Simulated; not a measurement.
Records of electronic-structure calculations.

```
! title: KBr (Fm-3m): the cell at rest
! method: DFT PBE, scalar-relativistic, plane waves, PAW; PAW set soft_1
! program: unnamed code
! settings of one run: cutoff 420 eV, 8×8×8 k-mesh, fixed occupations, PAW set soft 1
! cost: 3 runs, 5.4 s in all on 4 threads of Arm Neoverse V1, shared host (the runs of this entry)
! space group after relaxation (within 0.01 Å): Fm-3m
! lattice constant a: 6.706 Å
! lattice constant b: 6.706 Å
! lattice constant c: 6.706 Å
! volume per atom: 37.7 Å³
! gap on the k-mesh: 4.31 eV
CELL_PARAMETERS angstrom
0.00000 3.35285 3.35285
3.35285 0.00000 3.35285
3.35285 3.35285 0.00000
ATOMIC_POSITIONS crystal
K 0.00000 0.00000 0.00000
Br 0.50000 0.50000 0.50000
```

[Logs are printed without paths, hosts, clocks, repeated set-up lines and the standing remarks that a program may print on its own settings, such as how far it seeks lower states.]

[Hosts, paths, dates, database ids (printed as entryN), source tags and the programs' standing remarks are cut or masked in the printed files.]
